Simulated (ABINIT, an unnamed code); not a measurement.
# GaP (F-43m): elastic constants by linear response

How stiff is GaP (F-43m), and how do its ions respond?

Calculated with ABINIT 10.8.3; DFT LDA, scalar-relativistic, plane waves, PseudoDojo norm-conserving pseudopotentials.

The experiments to compare with:

“Temperature dependence of the optical phonon reflection band in GaP” (2021, arxiv:2105.06662) quotes from earlier work for GaP, zinc blende (literature value (Refs. 34, 36)): static dielectric constant (static dielectric constant (paper prints symbol eps_inf but compares …) 11.147 [Literature value printed with the symbol eps_inf, but compared with the static constant …]; Raman mode (TO at Gamma) 367.3 cm⁻¹ at 300 K; infrared mode (TO at Gamma) 366.3 ± 0.3 cm⁻¹ at 300 K.

**1. Starting point**

The structure is cubic, space group F-43m (No. 216). Conventional cell: a = 5.451 Å, b = 5.451 Å, c = 5.451 Å, α = 90.00°, β = 90.00°, γ = 90.00°. Nearest to Ga lie 4 P at 2.36 Å. Nearest to P lie 4 Ga at 2.36 Å. Farther neighbours are not listed.

As a file:

```cif
data_structure
_symmetry_space_group_name_H-M 'F-43m'
_symmetry_Int_Tables_number 216
_cell_length_a 5.4505
_cell_length_b 5.4505
_cell_length_c 5.4505
_cell_angle_alpha 90.000
_cell_angle_beta 90.000
_cell_angle_gamma 90.000
_cell_volume 161.92
loop_
_atom_site_label
_atom_site_type_symbol
_atom_site_symmetry_multiplicity
_atom_site_Wyckoff_symbol
_atom_site_fract_x
_atom_site_fract_y
_atom_site_fract_z
_atom_site_occupancy
Ga1 Ga 4 a 0.00000 0.00000 0.00000 1
P1 P 4 d 0.25000 0.25000 0.75000 1
```

**2. A probe with smearing**

A first run with smearing and empty bands tells whether the crystal has a gap, which decides between fixed occupations and smearing later on.

Input file probe.abi:

```
# ground state
tolvrs 1.0d-08
prtden 1
prtwf 1

# basis, mesh and filling
ecut 44.0
ecutsm 3.0
ngkpt 6 6 6
nshiftk 1
shiftk 0.0 0.0 0.0
istwfk *1
occopt 7
tsmear 0.005
nband 15
nstep 100
diemac 9.0
prtebands 0
prtgsr 0
useylm 1

# cell and atoms
acell 3*1.0 Angstrom
rprim 
    0.0 2.72525 2.72525
    2.72525 0.0 2.72525
    2.72525 2.72525 0.0
ntypat 2
znucl 31 15
natom 2
typat 1 2
xred 
    0.0 0.0 0.0
    0.25 0.25 0.25
pp_dirpath "./pseudo"
pseudos "Ga.upf, P.upf"
```

Run with:

```sh
$ OMP_NUM_THREADS=1 mpirun -n 4 abinit probe.abi > probe.log
```

Numbers of over 12 decimals in the logs are rounded to 6 here.

probe.abo, the main output file:

```text
[banners, grids, parts of the stress and lines that vanish by symmetry left out]
- input  file    -> probe.abi
- output file    -> probe.abo
- root for input  files -> probei
[...]
Symmetries : space group F-4 3 m (#216); Bravais cF (face-center cubic)
[...]
mpw =        3839          nfft =       91125          nkpt =          16
[...]
== DATASET  1 ==================================================================
[...]
cutoff_energies: {ecut:  44.0, pawecutdg:  -1.0, }
[...]
ETOT  1  -82.267259064367    -8.227E+01 5.589E-01 5.193E+02
 ETOT  2  -83.271445775805    -1.004E+00 3.231E-02 6.611E+02
 ETOT  3  -83.340850332934    -6.940E-02 5.272E-03 6.526E+01
 ETOT  4  -83.347961385805    -7.111E-03 2.793E-03 2.454E+00
 ETOT  5  -83.348244573601    -2.832E-04 8.867E-04 2.626E-01
[...]
ETOT  9  -83.348277550748    -6.554E-11 2.319E-04 3.727E-08
 ETOT 10  -83.348277550748     3.979E-13 2.459E-04 5.413E-11
 At SCF step   10       vres2   =  5.41E-11 < tolvrs=  1.00E-08 =>converged.
[...]
sigma(1 1)=  9.80422232E-05  sigma(3 2)=  0.00000000E+00
  sigma(2 2)=  9.80422232E-05  sigma(3 1)=  0.00000000E+00
  sigma(3 3)=  9.80422232E-05  sigma(2 1)=  0.00000000E+00
[...]
convergence: {deltae:  3.979E-13, res2:  5.413E-11, residm:  2.459E-04, diffor: null, }
etotal    :  -8.33482776E+01
[...]
sigma(1 1)=  9.80422232E-05  sigma(3 2)=  0.00000000E+00
  sigma(2 2)=  9.80422232E-05  sigma(3 1)=  0.00000000E+00
  sigma(3 3)=  9.80422232E-05  sigma(2 1)=  0.00000000E+00
[...]
- sigma(1 1)=  2.88450179E+00  sigma(3 2)=  0.00000000E+00
- sigma(2 2)=  2.88450179E+00  sigma(3 1)=  0.00000000E+00
- sigma(3 3)=  2.88450179E+00  sigma(2 1)=  0.00000000E+00
[...]
fcart      2.0423677991E-31  2.0423677991E-31 -6.1271033972E-31
           strten      9.8042223226E-05  9.8042223226E-05  9.8042223226E-05
================================================================================

[key lines of the parts left out:]
pressure_GPa:  -2.8845E+00
```

Wall time 12 s (4 MPI ranks of Arm Neoverse V1, shared host).

Numbers from this step:

* volume per atom: 20.24 Å³
* pressure: -2.885 GPa
* gap on the k-mesh: 1.498 eV

A gap of 1.5 eV opens on this mesh, so the crystal is taken as an insulator.

**3. Relaxation**

The harmonic expansion needs vanishing forces, and a free crystal bears no stress, so cell and atoms are brought to rest. Stress is more sensitive to the basis than forces are: the last 3 Ha under the cutoff are smoothed with ecutsm.

Input file relax.abi:

```
# relaxation
ionmov 2
optcell 2
dilatmx 1.08
ntime 40
tolmxf 1.0d-05
tolvrs 1.0d-14
prtwf 0
prtden 0
chksymtnons 0

# basis, mesh and filling
ecut 44.0
ecutsm 3.0
ngkpt 8 8 8
nshiftk 1
shiftk 0.0 0.0 0.0
istwfk *1
occopt 1
nband 9
nstep 100
diemac 9.0
prtebands 0
prtgsr 0
useylm 1

# cell and atoms
acell 3*1.0 Angstrom
rprim 
    0.0 2.72525 2.72525
    2.72525 0.0 2.72525
    2.72525 2.72525 0.0
ntypat 2
znucl 31 15
natom 2
typat 1 2
xred 
    0.0 0.0 0.0
    0.25 0.25 0.25
pp_dirpath "./pseudo"
pseudos "Ga.upf, P.upf"
```

Run with:

```sh
$ OMP_NUM_THREADS=1 mpirun -n 4 abinit relax.abi > relax.log
```

relax.abo, the main output file:

```text
[banners, grids, parts of the stress and lines that vanish by symmetry left out]
- input  file    -> relax.abi
- output file    -> relax.abo
- root for input  files -> relaxi
[...]
Symmetries : space group F-4 3 m (#216); Bravais cF (face-center cubic)
[...]
mpw =        4822          nfft =      110592          nkpt =          29
[...]
== DATASET  1 ==================================================================
[...]
cutoff_energies: {ecut:  44.0, pawecutdg:  -1.0, }
[...]
ETOT  1  -76.308854216042    -7.631E+01 6.410E-01 2.069E+04
 ETOT  2  -79.897173578855    -3.588E+00 1.387E-01 3.842E+04
 ETOT  3  -82.811001263364    -2.914E+00 2.989E-02 6.026E+03
 ETOT  4  -83.053913505079    -2.429E-01 1.747E-03 3.331E+03
 ETOT  5  -83.218887965108    -1.650E-01 1.744E-03 1.450E+03
[...]
At SCF step   17       vres2   =  4.80E-15 < tolvrs=  1.00E-14 =>converged.
[...]
sigma(1 1)=  9.86199782E-05  sigma(3 2)=  0.00000000E+00
  sigma(2 2)=  9.86199782E-05  sigma(3 1)=  0.00000000E+00
  sigma(3 3)=  9.86199782E-05  sigma(2 1)=  0.00000000E+00
[...]
convergence: {deltae:  1.990E-12, res2:  4.802E-15, residm:  8.382E-14, diffor: null, }
etotal    :  -8.33488436E+01
[...]
ETOT  1  -83.347274399649    -8.335E+01 3.192E-03 2.549E+01
[...]
At SCF step   11       vres2   =  2.43E-15 < tolvrs=  1.00E-14 =>converged.
[...]
sigma(1 1)=  7.49252948E-05  sigma(3 2)=  0.00000000E+00
  sigma(2 2)=  7.49252948E-05  sigma(3 1)=  0.00000000E+00
  sigma(3 3)=  7.49252948E-05  sigma(2 1)=  0.00000000E+00
[...]
convergence: {deltae:  3.354E-12, res2:  2.435E-15, residm:  1.730E-17, diffor: null, }
etotal    :  -8.33490537E+01
[...]
ETOT  1  -83.333229436527    -8.333E+01 3.791E-02 2.346E+02
[...]
At SCF step   12       vres2   =  1.68E-17 < tolvrs=  1.00E-14 =>converged.
[...]
sigma(1 1)= -4.08446005E-06  sigma(3 2)=  0.00000000E+00
  sigma(2 2)= -4.08446005E-06  sigma(3 1)=  0.00000000E+00
  sigma(3 3)= -4.08446005E-06  sigma(2 1)=  0.00000000E+00
[...]
convergence: {deltae:  1.563E-12, res2:  1.676E-17, residm:  1.865E-18, diffor: null, }
etotal    :  -8.33493188E+01
[...]
ETOT  1  -83.349277194961    -8.335E+01 5.718E-09 6.147E-01
[...]
At SCF step   10       vres2   =  2.14E-15 < tolvrs=  1.00E-14 =>converged.
[...]
sigma(1 1)=  1.50556653E-07  sigma(3 2)=  0.00000000E+00
  sigma(2 2)=  1.50556653E-07  sigma(3 1)=  0.00000000E+00
  sigma(3 3)=  1.50556653E-07  sigma(2 1)=  0.00000000E+00
[...]
convergence: {deltae: -1.876E-12, res2:  2.135E-15, residm:  1.438E-18, diffor: null, }
etotal    :  -8.33493195E+01
[...]
ETOT  1  -83.349319472122    -8.335E+01 8.053E-10 7.775E-04
[...]
ETOT  7  -83.349319525652    -1.464E-12 5.194E-17 1.971E-13
 ETOT  8  -83.349319525652    -1.279E-13 1.445E-18 7.246E-15
 At SCF step    8       vres2   =  7.25E-15 < tolvrs=  1.00E-14 =>converged.
[...]
sigma(1 1)=  2.83095476E-10  sigma(3 2)=  0.00000000E+00
  sigma(2 2)=  2.83095476E-10  sigma(3 1)=  0.00000000E+00
  sigma(3 3)=  2.83095476E-10  sigma(2 1)=  0.00000000E+00
[...]
convergence: {deltae: -1.279E-13, res2:  7.246E-15, residm:  1.445E-18, diffor: null, }
etotal    :  -8.33493195E+01
[...]
At Broyd/MD step   5, gradients are converged :
[...]
sigma(1 1)=  2.83095476E-10  sigma(3 2)=  0.00000000E+00
  sigma(2 2)=  2.83095476E-10  sigma(3 1)=  0.00000000E+00
  sigma(3 3)=  2.83095476E-10  sigma(2 1)=  0.00000000E+00
[...]
- sigma(1 1)=  8.32895646E-06  sigma(3 2)=  0.00000000E+00
- sigma(2 2)=  8.32895646E-06  sigma(3 1)=  0.00000000E+00
- sigma(3 3)=  8.32895646E-06  sigma(2 1)=  0.00000000E+00
[...]
fcart      1.0331065696E-31 -3.0993197088E-31  1.0331065696E-31
           strten      2.8309547588E-10  2.8309547588E-10  2.8309547588E-10
================================================================================

[key lines of the parts left out:]
pressure_GPa:  -8.3290E-06
Total energy (etotal) [Ha]= -8.33493195256524E+01
```

Run time: 62 s. Hardware: 4 MPI ranks.

Step by step:

```csv
step,energy less that of the first step (eV),largest force (eV/Å),volume (Å³)
1,0.0000,0.0000,40.48
2,-0.0057,0.0000,40.12
3,-0.0129,0.0000,39.04
4,-0.0129,0.0000,39.10
5,-0.0129,0.0000,39.10
```

```csv
"conventional cell, symmetrised",before,after,change
a (Å),5.451,5.388,-1.2 %
b (Å),5.451,5.388,-1.2 %
c (Å),5.451,5.388,-1.2 %
volume (Å³/atom),20.24,19.55,-3.4 %
```

Final coordinates:

```
Ga P
1.0
     0.00000    2.69380    2.69380
     2.69380    0.00000    2.69380
     2.69380    2.69380    0.00000
Ga P
1 1
Direct
  0.00000 0.00000 0.00000
  0.25000 0.25000 0.25000
```

This step gave:

| Property | Result |
| --- | --- |
| volume per atom | 19.55 Å³ |
| pressure | -8.33e-6 GPa |

The volume changes by -3.4 % in this run and stands -3.4 % from the first cell.

**4. Ground state**

First-order wavefunctions inherit every error of the ground state, hence the very tight tolvrs. The mesh is shifted off Γ, since shifted meshes converge sums over the zone faster. ecutsm smooths the kinetic energy at the cutoff, which the strain response needs since the basis changes with the cell.

Input file gs.abi:

```
# ground state
tolvrs 1.0d-16
prtden 1
prtwf 1

# basis, mesh and filling
ecut 44.0
ecutsm 3.0
ngkpt 6 6 6
nshiftk 4
shiftk 
    0.5 0.5 0.5
    0.5 0.0 0.0
    0.0 0.5 0.0
    0.0 0.0 0.5
istwfk *1
occopt 1
nband 9
nstep 100
diemac 9.0
prtebands 0
prtgsr 0
useylm 1

# cell and atoms
acell 3*1.0 Angstrom
rprim 
    0.0 2.693798981 2.693798981
    2.693798981 0.0 2.693798981
    2.693798981 2.693798981 0.0
ntypat 2
znucl 31 15
natom 2
typat 1 2
xred 
    0.0 0.0 0.0
    0.25 0.25 0.25
pp_dirpath "./pseudo"
pseudos "Ga.upf, P.upf"
```

Run with:

```sh
$ OMP_NUM_THREADS=1 mpirun -n 4 abinit gs.abi > gs.log
```

gs.abo, the main output file:

```text
[banners, grids, parts of the stress and lines that vanish by symmetry left out]
- input  file    -> gs.abi
- output file    -> gs.abo
- root for input  files -> gsi
[...]
Symmetries : space group F-4 3 m (#216); Bravais cF (face-center cubic)
[...]
mpw =        3695          nfft =       91125          nkpt =          28
[...]
== DATASET  1 ==================================================================
[...]
cutoff_energies: {ecut:  44.0, pawecutdg:  -1.0, }
[...]
ETOT  1  -76.780730796396    -7.678E+01 5.756E-01 1.596E+04
 ETOT  2  -80.224531692276    -3.444E+00 2.392E-01 2.933E+04
 ETOT  3  -82.861058898582    -2.637E+00 2.697E-02 4.622E+03
 ETOT  4  -83.068278693268    -2.072E-01 8.852E-04 2.678E+03
 ETOT  5  -83.227899413990    -1.596E-01 6.175E-04 1.143E+03
[...]
ETOT 16  -83.349421906943    -1.052E-12 3.863E-16 2.127E-14
 ETOT 17  -83.349421906947    -3.993E-12 1.010E-16 6.590E-17
 At SCF step   17       vres2   =  6.59E-17 < tolvrs=  1.00E-16 =>converged.
[...]
sigma(1 1)= -1.47902587E-07  sigma(3 2)=  0.00000000E+00
  sigma(2 2)= -1.47902587E-07  sigma(3 1)=  0.00000000E+00
  sigma(3 3)= -1.47902587E-07  sigma(2 1)=  0.00000000E+00
[...]
convergence: {deltae: -3.993E-12, res2:  6.590E-17, residm:  1.010E-16, diffor: null, }
etotal    :  -8.33494219E+01
[...]
sigma(1 1)= -1.47902587E-07  sigma(3 2)=  0.00000000E+00
  sigma(2 2)= -1.47902587E-07  sigma(3 1)=  0.00000000E+00
  sigma(3 3)= -1.47902587E-07  sigma(2 1)=  0.00000000E+00
[...]
- sigma(1 1)= -4.35144435E-03  sigma(3 2)=  0.00000000E+00
- sigma(2 2)= -4.35144435E-03  sigma(3 1)=  0.00000000E+00
- sigma(3 3)= -4.35144435E-03  sigma(2 1)=  0.00000000E+00
[...]
fcart      2.0662131375E-31 -6.1986394126E-31  2.0662131375E-31
           strten     -1.4790258724E-07 -1.4790258724E-07 -1.4790258724E-07
================================================================================

[key lines of the parts left out:]
pressure_GPa:   4.3514E-03
```

Wall time 18 s (4 MPI ranks).

This step gave:

| Property | Result |
| --- | --- |
| pressure | 0.004351 GPa |

The cell stands at 0.0044 GPa, close enough for phonons.

**5. Empty bands**

Empty bands on the ground state's density check that the gap assumed so far is there in this cell.

Input file gap.abi:

```
# empty bands on the ground state's density
iscf -2
getden_filepath "gso_DEN"
tolwfr 1.0d-12
nbdbuf 2
prtwf 0

# basis, mesh and filling
ecut 44.0
ecutsm 3.0
ngkpt 8 8 8
nshiftk 1
shiftk 0.0 0.0 0.0
istwfk *1
occopt 1
nband 13
nstep 100
diemac 9.0
prtebands 0
prtgsr 0
useylm 1

# cell and atoms
acell 3*1.0 Angstrom
rprim 
    0.0 2.693798981 2.693798981
    2.693798981 0.0 2.693798981
    2.693798981 2.693798981 0.0
ntypat 2
znucl 31 15
natom 2
typat 1 2
xred 
    0.0 0.0 0.0
    0.25 0.25 0.25
pp_dirpath "./pseudo"
pseudos "Ga.upf, P.upf"
```

Run with:

```sh
$ OMP_NUM_THREADS=1 mpirun -n 4 abinit gap.abi > gap.log
```

gap.abo, the main output file:

```text
[banners, grids, parts of the stress and lines that vanish by symmetry left out]
- input  file    -> gap.abi
- output file    -> gap.abo
- root for input  files -> gapi
[...]
Symmetries : space group F-4 3 m (#216); Bravais cF (face-center cubic)
[...]
mpw =        3708          nfft =       91125          nkpt =          29
[...]
== DATASET  1 ==================================================================
[...]
cutoff_energies: {ecut:  44.0, pawecutdg:  -1.0, }
[...]
-outvars: echo values of variables after computation
            acell      1.8897261259E+00  1.8897261259E+00  1.8897261259E+00 Bohr
================================================================================
```

It took 12 s on 4 MPI ranks; 47 s of CPU time.

Read from the output:

* gap on the k-mesh: 1.439 eV

In this cell the gap on the mesh is 1.4 eV, indirect (smallest direct 1.9 eV), so fixed occupations hold.

[end of part 1 of 3]

[Host names and launcher messages were left out of these logs when they were recorded.]

[Logs are printed without paths, hosts, clocks, repeated set-up lines and the standing remarks that a program may print on its own settings, such as how far it seeks lower states.]

[Hosts, paths, dates, database ids (printed as entryN), source tags and the programs' standing remarks are cut or masked in the printed files.]
